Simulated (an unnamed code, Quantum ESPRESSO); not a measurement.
# MoS2: valence-band photoemission, part 2 of 8

Aim: the valence spectrum of MoS2 from He I to hard X-rays, and which orbitals make each feature.

From the literature, measured:
- Spin–orbit splitting, A-B exciton energy splitting at K from reflectance (includes interlayer contribution): 0.19 eV (optical reflectance, Lorentz oscillator lineshape fit; undoped bulk single crystal; 4.5 K; A-B exciton splitting in bulk, includes interlayer coupling and exciton binding differences; not the pure spin-orbit splitting). “Reconfiguring crystal and electronic structures of MoS2 by substitutional doping”, 2018, pmc:5768716.
- Spin–orbit splitting, Mo 3d5/2-3d3/2 core-level splitting: 3.13 eV (XPS, Al K-alpha; commercial bulk powder; core-level splitting from a fitted doublet, not a valence-band splitting). “X-ray Characterizations of Exfoliated MoS2 Produced by Microwave-Assisted Liquid-Phase Exfoliation”, 2024, pmc:11355266.

The unnamed code and Quantum ESPRESSO 7.5; DFT, PBE, plane-wave PAW, default files, scalar-relativistic (the session's first sound run).

So far: The structure; Self-consistent run, DOS and bands.

The database entry behind the starting cell differs from later determinations by our own check (about 0.3 % long), so it need not match the best structure at ambient conditions.

### Step 2. Self-consistent run, DOS and bands (continued)

Valence density in the ac plane at fractional y = 0.333, with atoms of Mo and S within 0.2 Å of it. It is the smooth field of the valence electrons, not physical close to the nuclei.

Values in e/Å³, 24 rows by 16 columns, each cell a mean:
```
0.1 0.1 0.1 0.1 0.1 0.1 0.1 0.1 0.0 0.0 0.0 0.0 0.0 0.0 0.0 0.1
0.2 0.3 0.3 0.3 0.3 0.2 0.2 0.1 0.1 0.1 0.1 0.1 0.1 0.1 0.1 0.1
0.4 0.5 0.5 0.6 0.5 0.4 0.3 0.3 0.2 0.2 0.1 0.1 0.1 0.2 0.2 0.3
0.4 0.5 0.5 0.5 0.5 0.5 0.4 0.4 0.4 0.4 0.4 0.4 0.4 0.3 0.3 0.4
0.4 0.4 0.3 0.3 0.3 0.4 0.5 0.8 1.4 2.3 2.9 3.0 2.5 1.7 0.9 0.5
0.5 0.3 0.2 0.2 0.3 0.4 0.8 2.1 4.1 5.9 6.4 6.4 6.2 4.8 2.7 1.1
0.4 0.3 0.3 0.3 0.3 0.4 0.7 1.6 3.2 4.9 5.7 5.8 5.2 3.8 2.1 0.9
0.4 0.4 0.4 0.4 0.4 0.4 0.4 0.5 0.7 1.1 1.4 1.4 1.2 0.8 0.5 0.4
0.4 0.5 0.6 0.6 0.5 0.5 0.4 0.3 0.3 0.2 0.2 0.2 0.2 0.3 0.3 0.4
0.3 0.4 0.5 0.5 0.4 0.4 0.3 0.2 0.1 0.1 0.1 0.1 0.1 0.1 0.2 0.2
0.1 0.2 0.2 0.2 0.2 0.2 0.1 0.1 0.1 0.1 0.0 0.0 0.0 0.1 0.1 0.1
0.1 0.1 0.1 0.1 0.1 0.1 0.1 0.1 0.1 0.1 0.1 0.1 0.1 0.1 0.0 0.0
0.1 0.0 0.0 0.0 0.0 0.1 0.1 0.1 0.2 0.3 0.3 0.3 0.3 0.2 0.2 0.1
0.2 0.1 0.1 0.1 0.1 0.2 0.3 0.5 0.8 0.9 1.0 1.0 1.0 0.8 0.6 0.4
0.4 0.2 0.2 0.1 0.2 0.3 0.6 0.9 1.1 0.9 0.5 0.4 0.8 1.1 1.0 0.7
0.4 0.3 0.2 0.2 0.3 0.4 0.6 0.9 1.1 1.0 0.8 0.8 1.0 1.1 1.0 0.7
0.4 0.4 0.4 0.4 0.4 0.4 0.4 0.5 0.6 0.7 0.7 0.7 0.7 0.6 0.5 0.5
0.5 0.6 0.8 0.9 0.8 0.6 0.4 0.3 0.3 0.3 0.3 0.3 0.3 0.3 0.3 0.4
0.4 0.5 0.7 0.7 0.6 0.5 0.4 0.4 0.4 0.4 0.4 0.4 0.4 0.4 0.4 0.4
0.4 0.3 0.3 0.3 0.3 0.4 0.5 0.7 0.8 0.9 0.9 0.9 0.9 0.9 0.7 0.5
0.4 0.3 0.2 0.2 0.2 0.4 0.6 0.9 1.1 0.9 0.5 0.4 0.8 1.1 1.0 0.7
0.3 0.2 0.1 0.1 0.2 0.3 0.5 0.8 1.0 1.0 0.9 0.8 1.0 1.1 0.9 0.6
0.1 0.1 0.1 0.1 0.1 0.1 0.2 0.3 0.5 0.7 0.8 0.8 0.7 0.6 0.4 0.2
0.1 0.0 0.0 0.0 0.0 0.0 0.1 0.1 0.1 0.1 0.2 0.2 0.2 0.1 0.1 0.1
```
Columns run along a (3.2 Å), rows up along c (12.3 Å). Atoms in or near the plane, at fractional coordinates: Mo at (0.67, 0.75), S at (0.67, 0.38), S at (0.67, 0.12).

The spectra weight each projected shell by its atomic cross section (Dirac–Hartree–Slater) and angular factor, for unpolarised light with the analyser at 90° from the beam. Broadening, on top of any smearing of the DOS itself: a Gaussian of 0.3 eV and a Lorentzian of 0.1 eV plus 0 times the binding energy (full widths), Fermi edge at 20 K. Curves are cut 10 eV under the photon energy, above any shell that the free atom's threshold puts out of reach, or at the lower edge of the window: 11.2 eV at 21.2 eV, 16.4 eV at 60 eV, 16.4 eV at 1253.6 eV, 16.4 eV at 1486.7 eV and 16.4 eV at 5414.7 eV. A star in tables and legends marks shells that hold the states left over by the projection (1.1 % of the filled ones), a stand-in for orbitals that the files don't project on. Dipole terms alone, which is rough above 3 keV; no background, satellites or final-state effects.

How the area divides among the shells (%):

```tsv
shell	21.2 eV	60 eV	1253.6 eV	1486.7 eV	5414.7 eV
Mo 5s	0.0	0.4	1.0	1.2	4.0
Mo 4d	66.1	36.8	42.7	41.0	20.1
S 3s	0.0	21.8	34.5	37.5	65.7
S 3p	33.8	41.1	21.5	20.0	9.7
```

Cross sections used, in Mb an electron:

```tsv
shell	21.2 eV	60 eV	1253.6 eV	1486.7 eV	5414.7 eV
Mo 5s	0.022	0.023	2.9e-4	2.2e-4	1.8e-5
Mo 4d	5.0	0.24	0.0014	8.4e-4	1.1e-5
S 3s	-	0.19	0.0014	9.8e-4	4.3e-5
S 3p	1.1	0.18	4.3e-4	2.5e-4	3.5e-6
```

At this level the gap is 0.88 eV on the path.

### Step 3. With spin–orbit coupling

This step: DFT, PBE, plane-wave PAW, default files, with spin-orbit coupling (unnamed code).

Spin–orbit coupling splits and shifts levels of heavy atoms, so the bands are solved again with spinors.

Input file input.yaml:

```yaml
crystal:
  lattice:
    - [3.169, 0.0, 0.0]
    - [-1.5845, 2.7444345046, 0.0]
    - [0.0, 0.0, 12.324]
  atoms:
    - { symbol: Mo, position: [0.6666666667, 0.3333333333, 0.75] }
    - { symbol: Mo, position: [0.3333333333, 0.6666666667, 0.25] }
    - { symbol: S, position: [0.6666666667, 0.3333333333, 0.377] }
    - { symbol: S, position: [0.3333333333, 0.6666666667, 0.877] }
    - { symbol: S, position: [0.6666666667, 0.3333333333, 0.123] }
    - { symbol: S, position: [0.3333333333, 0.6666666667, 0.623] }
kpoints:
  mp_grid: { grid: [12, 12, 2] }
  band_path:
    path:
      - [[0.0, 0.0, 0.0], [0.5, 0.0, 0.0], [0.333333, 0.333333, 0.0], [0.0, 0.0, 0.0], [0.0, 0.0, 0.5], [0.5, 0.0, 0.5], [0.333333, 0.333333, 0.5], [0.0, 0.0, 0.5]]
      - [[0.5, 0.0, 0.5], [0.5, 0.0, 0.0]]
      - [[0.333333, 0.333333, 0.5], [0.333333, 0.333333, 0.0]]
    npoints: 10
scf:
  occupations: { method: fermi_dirac, width: 0.02 }
  n_extra_bands: 32
hamiltonian:
  xc: pbe
  pseudopotentials: { kind: paw_fr }
output:
  forces: true
  stress: true
  dos:
    projected: true
    de: 0.05
    e_range: [-30, 12]
    nscf_kmesh: { grid: [18, 18, 4] }
    method: { smearing: { sigma: 0.08, scheme: gaussian } }
  fatbands: true
magnetization:
  noncollinear: true
  spin_orbit: true
```

Launch:

```
$ dft run input.yaml --threads 4 --pin off --max-ram 12288MiB --backend cpu --events-out ev --progress --plain --runs-dir out
```

Numbers of over 12 decimals in the logs are rounded to 6 here.

The log of the run:

```text
[...]
non-collinear run that drives no moment, with spin-orbit: no starting moment large enough to seed its density (crystal.atoms[].spin), no starting occupations that ask for one, no magnetisation constraint and no magnetic field, so the semilocal B_xc is pinned to zero
Crystal: 6 atoms, lattice volume = 107.183 Å³
Basis set: ecut = 420 eV, 2081 PW (Γ), exchange–correlation on 48×48×180 points (8 copies of the dense FFT grid, shifted against one another)
Bands: 84, of which v1, the nominal top of the filled ones, is band 52 counted from 1 (51 counted from 0)
Symmetry: 24 space group operations + 24 with time reversal
[...]
k-points: 38 of 288
Projection manifold: j_resolved (fully-relativistic pseudo-atomic orbitals)
[...]
SCF iter   1: F=—  HF=-13529.416663 eV  |F-HF|=—  |Δ(HF+E_count)|=         —  Δρ=6.12e-2  dr2=5.02e0  dr2_m=0.00e0 (ungated)  ethr=3.10e-3  |M|=0.00e0 ∫|m|=0.00e0 μB  |m|>n=0.0e0 m-floor=0.0e0 τ_xc=0.0e0  β_m=0.30  ⟨swp⟩=6.2  Hψ=7773  notcnv=0  defer=502
[...]
spin=Noncollinear: Resta preconditioning applied to the charge; magnetization (m_x, m_y, m_z) channels mix plain (no charge-response kernel on spin).
SCF iter   2: F=—  HF=-13528.457084 eV  |F-HF|=—  |Δ(HF+E_count)|=   9.60e-1  Δρ=3.53e-2  dr2=1.97e0  dr2_m=0.00e0 (ungated)  ethr=3.10e-3  |M|=0.00e0 ∫|m|=0.00e0 μB  |m|>n=0.0e0 m-floor=0.0e0 τ_xc=0.0e0  β_m=0.45  ⟨swp⟩=2.5  Hψ=2608  notcnv=0  defer=908
[...]
SCF iter   8: F=-13527.898085 eV  HF=-13527.898085 eV  |F-HF|=1.37e-7  |Δ(HF+E_count)|=   4.31e-6  Δρ=7.27e-6  dr2=4.98e-8  dr2_m=0.00e0 (ungated)  ethr=1.92e-10  |M|=0.00e0 ∫|m|=0.00e0 μB  |m|>n=0.0e0 m-floor=0.0e0 τ_xc=0.0e0  ⟨swp⟩=14.5  Hψ=10046  notcnv=0
SCF 1 converged in 8 iterations: F = -13527.898085 eV  dr2 = 4.98e-8
[...]
NSCF: frozen V_eff on 93 k-points
[...]
SCF converged after 8 iterations
Magnetization: |M| = 0.0000 μB,  M = (+0.0000, +0.0000, +0.0000) μB
Absolute magnetization: 0.0000 μB (∫|m|)
  site 0: m = (+0.0000, +0.0000, +0.0000) μB, |m| = 0.0000 μB  (R = 0.99 Å)
  site 1: m = (+0.0000, +0.0000, +0.0000) μB, |m| = 0.0000 μB  (R = 0.99 Å)
  site 2: m = (+0.0000, +0.0000, +0.0000) μB, |m| = 0.0000 μB  (R = 0.99 Å)
  site 3: m = (+0.0000, +0.0000, +0.0000) μB, |m| = 0.0000 μB  (R = 0.99 Å)
  site 4: m = (+0.0000, +0.0000, +0.0000) μB, |m| = 0.0000 μB  (R = 0.99 Å)
  site 5: m = (+0.0000, +0.0000, +0.0000) μB, |m| = 0.0000 μB  (R = 0.99 Å)
Free energy (F): -13527.898085 eV
[...]
Internal energy: -13527.898085 eV  (E = F + TS)
E sigma→0 (E₀):  -13527.898085 eV
Fermi energy:    11.323872 eV
[...]
--- Forces (eV/Å), atoms counted from 1 ---
  atom   1  Mo     0.00000000     0.00000000     0.00000000
  atom   2  Mo     0.00000000    -0.00000000     0.00000000
  atom   3  S     -0.00000000    -0.00000000    -0.06430717
  atom   4  S     -0.00000000     0.00000000    -0.06430717
  atom   5  S      0.00000000    -0.00000000     0.06430717
  atom   6  S     -0.00000000     0.00000000     0.06430717
  max |Σ_I F_I| component: 4.63e-17 eV/Å
--- Stress (GPa, compression-positive) ---
        1.855405       0.000000       0.000000
        0.000000       1.855405      -0.000000
        0.000000      -0.000000       2.277560
  P = ⅓ Tr σ = 1.9961 GPa (19.961 kbar)
--- Band table (eV; the first three rows and the last of 38) ---
  k-point 0: bands = [... 48 lower, 9.7573, 9.7573, 10.9024, 10.9024, 12.9530, 12.9530, 12.9817, 12.9817, ... 28 higher]
  k-point 1: bands = [... 48 lower, 10.6351, 10.6351, 10.6351, 10.6351, 12.9602, 12.9602, 12.9602, 12.9602, ... 28 higher]
  k-point 2: bands = [... 48 lower, 9.8565, 9.8565, 10.6974, 10.6974, 12.8687, 12.8687, 12.9100, 12.9100, ... 28 higher]
  k-point 37: bands = [... 48 lower, 10.1295, 10.1295, 10.2759, 10.2759, 11.9438, 11.9438, 11.9467, 11.9467, ... 28 higher]
```

Wall time 71 s (4 threads of Intel Xeon Platinum 8488C (Sapphire Rapids), shared host); peak memory 1.4 GiB; 4.7 min of CPU time.

This step gave:

```yaml
free_energy: -13527.8981 eV
pressure: 1.996 GPa
gap_on_the_k_mesh: 0.8789 eV
gap_on_the_path: 0.8789 eV
least_direct_gap_on_the_path: 1.621 eV
```

The electronic bands at the labelled points (eV, zero at the valence-band maximum; v1 is the highest filled band, c1 the lowest empty one):

```tsv
point	v4	v3	v2	v1	c1	c2	c3	c4
Γ	-1.15	-1.15	0.00	0.00	2.05	2.05	2.08	2.08
halfway	-1.49	-1.49	-1.37	-1.37	1.20	1.20	1.59	1.59
M	-1.39	-1.39	-1.28	-1.28	1.59	1.59	1.63	1.63
halfway	-1.11	-1.11	-0.89	-0.89	1.43	1.43	1.56	1.56
K	-0.80	-0.80	-0.58	-0.58	1.04	1.04	1.04	1.04
halfway	-1.50	-1.50	-1.43	-1.43	0.88	0.88	1.62	1.62
Γ	-1.15	-1.15	0.00	0.00	2.05	2.05	2.08	2.08
halfway	-0.63	-0.63	-0.06	-0.06	2.05	2.05	2.07	2.07
A	-0.27	-0.27	-0.27	-0.27	2.06	2.06	2.06	2.06
halfway	-1.38	-1.38	-1.38	-1.38	1.54	1.54	1.54	1.54
L	-1.33	-1.33	-1.33	-1.33	1.61	1.61	1.61	1.61
halfway	-1.05	-1.05	-0.94	-0.94	1.48	1.48	1.52	1.52
H	-0.77	-0.77	-0.63	-0.63	1.04	1.04	1.04	1.04
halfway	-1.50	-1.50	-1.43	-1.43	1.18	1.18	1.25	1.25
A	-0.27	-0.27	-0.27	-0.27	2.06	2.06	2.06	2.06
jump to L	-1.33	-1.33	-1.33	-1.33	1.61	1.61	1.61	1.61
halfway	-1.37	-1.37	-1.29	-1.29	1.59	1.59	1.62	1.62
M	-1.39	-1.39	-1.28	-1.28	1.59	1.59	1.63	1.63
jump to H	-0.77	-0.77	-0.63	-0.63	1.04	1.04	1.04	1.04
halfway	-0.79	-0.79	-0.60	-0.60	1.04	1.04	1.04	1.04
K	-0.80	-0.80	-0.58	-0.58	1.04	1.04	1.04	1.04
```

Of the projections kept (Mo s, Mo d, S s, S p, not projected), the largest for each band there; the rest of the weight can lie on other orbitals:

```tsv
point	v4	v3	v2	v1	c1	c2	c3	c4
Γ	Mo d 0.65	Mo d 0.65	Mo d 0.57	Mo d 0.57	S p 0.56	S p 0.56	S p 0.57	S p 0.57
M	S p 0.50	S p 0.50	Mo d 0.55	Mo d 0.55	Mo d 0.93	Mo d 0.93	Mo d 0.91	Mo d 0.91
K	Mo d 0.81	Mo d 0.81	Mo d 0.79	Mo d 0.79	Mo d 0.79	Mo d 0.79	Mo d 0.79	Mo d 0.79
Γ	Mo d 0.65	Mo d 0.65	Mo d 0.57	Mo d 0.57	S p 0.56	S p 0.56	S p 0.57	S p 0.57
A	Mo d 0.50	Mo d 0.50	Mo d 0.50	Mo d 0.50	S p 0.56	S p 0.56	S p 0.56	S p 0.56
L	Mo d 0.50	Mo d 0.50	Mo d 0.50	Mo d 0.50	Mo d 0.92	Mo d 0.92	Mo d 0.92	Mo d 0.92
```

The DOS has structure finer than the step of the table below, so its rows give means over 1 eV, whole bins alone (the curve runs from -16.6 to 8.50 eV). Peaks (eV: height): total -12.8: 10.1, -3.8: 8.76, 1.6: 9.12, 2.1: 10.4; S 3p -6.0: 4.27, -4.5: 4.20, -3.8: 5.27, -2.6: 5.66; Mo 4d -3.8: 3.13, -1.4: 4.23, 1.6: 6.36, 2.0: 5.88; S 3s -12.8: 8.19; Mo 5p* 6.2: 1.34, 7.7: 3.37.

* holds the states left over by the projection beside any projected weight of its own. DOS against E, zero at the valence-band maximum; means over each step; values in states/eV/cell:

```tsv
E (eV)	total	S 3p	Mo 4d	S 3s	Mo 5p*	Mo 5s
-16	0	0	0	0	0	0
-15	0.335	0.00666	0.00187	0.191	9.5e-4	0.134
-14	1.45	0.0577	0.0426	1.01	0.0142	0.328
-13	6.17	0.155	0.780	5.02	0.0550	0.154
-12	0.0389	3.1e-4	0.00726	0.0312	1.0e-4	2.1e-5
-11	0	0	0	0	0	0
-10	0	0	0	0	0	0
-9	0	0	0	0	0	0
-8	0	0	0	0	0	0
-7	0.225	0.148	0.0528	0.00787	0.00290	0.0133
-6	4.88	3.07	1.49	0.0991	0.0723	0.157
-5	3.73	2.38	1.01	0.190	0.0637	0.0851
-4	5.97	3.60	1.93	0.235	0.104	0.0994
-3	4.70	2.84	1.65	0.102	0.0932	0.0171
-2	4.90	3.47	1.20	0.0973	0.111	0.0240
-1	3.46	1.18	2.13	0.0511	0.0722	0.0284
0	0.136	0.0533	0.0742	0.00663	0.00170	6.7e-4
1	1.95	0.569	1.26	0.0329	0.0634	0.0234
2	7.85	2.66	4.68	0.148	0.273	0.0842
3	3.96	1.67	1.94	0.136	0.212	0.00724
4	2.24	0.944	1.05	0.141	0.102	0.00317
5	0.0678	0.00413	0.00270	0.00131	0.0275	0.0322
6	1.44	0.0997	0.0411	0.0663	0.788	0.449
7	2.53	0.177	0.0572	0.109	1.65	0.535
```

Maxima picked by a test of local sharpness, so broad peaks and shoulders can be missing; peaks within 0.45 eV of a curve's cut are left out. Valence peaks, by row:

```tsv
photon energy (eV)	binding energy (eV)	height (% of the maximum within 13 eV)	main shell	its share (%)
21.2	5.83	63.1	Mo 4d	67.93
21.2	3.78	83.01	Mo 4d	70.75
21.2	2.58	80.42	Mo 4d	64.61
21.2	1.38	100	Mo 4d	85.47
150	12.93	67.79	S 3s	87.67
150	5.83	72.77	S 3p	74.04
150	4.43	82.58	S 3p	72
150	3.78	90.44	S 3p	71.5
150	2.53	100	S 3p	77.24
150	1.43	73.82	S 3p	54.18
600	12.93	80.52	S 3s	80.87
600	5.83	70.84	Mo 4d	54.43
600	4.38	79.19	Mo 4d	50.36
600	3.78	91.8	Mo 4d	57.51
600	2.58	92	Mo 4d	50.76
600	1.38	100	Mo 4d	76.8
1487	12.93	100	S 3s	87.32
1487	5.83	53.75	Mo 4d	57.94
1487	4.38	62.21	Mo 4d	51.78
1487	3.78	69.99	Mo 4d	60.92
1487	2.58	69.16	Mo 4d	54.55
1487	1.38	78.29	Mo 4d	79.23
8048	12.93	100	S 3s	95.54
8048	5.83	16.01	Mo 4d	40.61
8048	4.43	23.03	S 3s	39.83
8048	2.58	19.55	Mo 4d	40.28
8048	1.38	19.49	Mo 4d	66.45
```

Spectra as before, but with a recipe of its own (widths, and in some runs the light), which changes peak heights and what is resolved: Gaussian 0.3 eV, Lorentzian 0.1 eV plus 0.05 times the binding energy, unpolarised light, analyser at 60°, Fermi edge at 300 K; some photon energies differ too.

The two runs compared:

```tsv
quantity	this run	base run	difference
gap on the path (eV)	0.8789	0.8845	-0.00560
least direct gap on the path (eV)	1.6212	1.6542	-0.0330
gap on the k-mesh (eV)	0.87893	0.88446	-0.00553
```

The two runs differ clearly in the least direct gap on the path: 1.62 eV against 1.65 eV.

(Continued in part 3 of 8.)

[Logs are printed without paths, hosts, clocks, repeated set-up lines and the standing remarks that a program may print on its own settings, such as how far it seeks lower states.]

[Hosts, paths, dates, database ids (printed as entryN), source tags and the programs' standing remarks are cut or masked in the printed files.]

[Maps of the electrostatic potential energy from the unnamed code leave out the sawtooth potential of an applied field or a dipole correction, so their vacuum need not be flat; work functions include it.]

[Peak lists hold at most the 14 tallest peaks of each spectrum; further lines can be left out.]
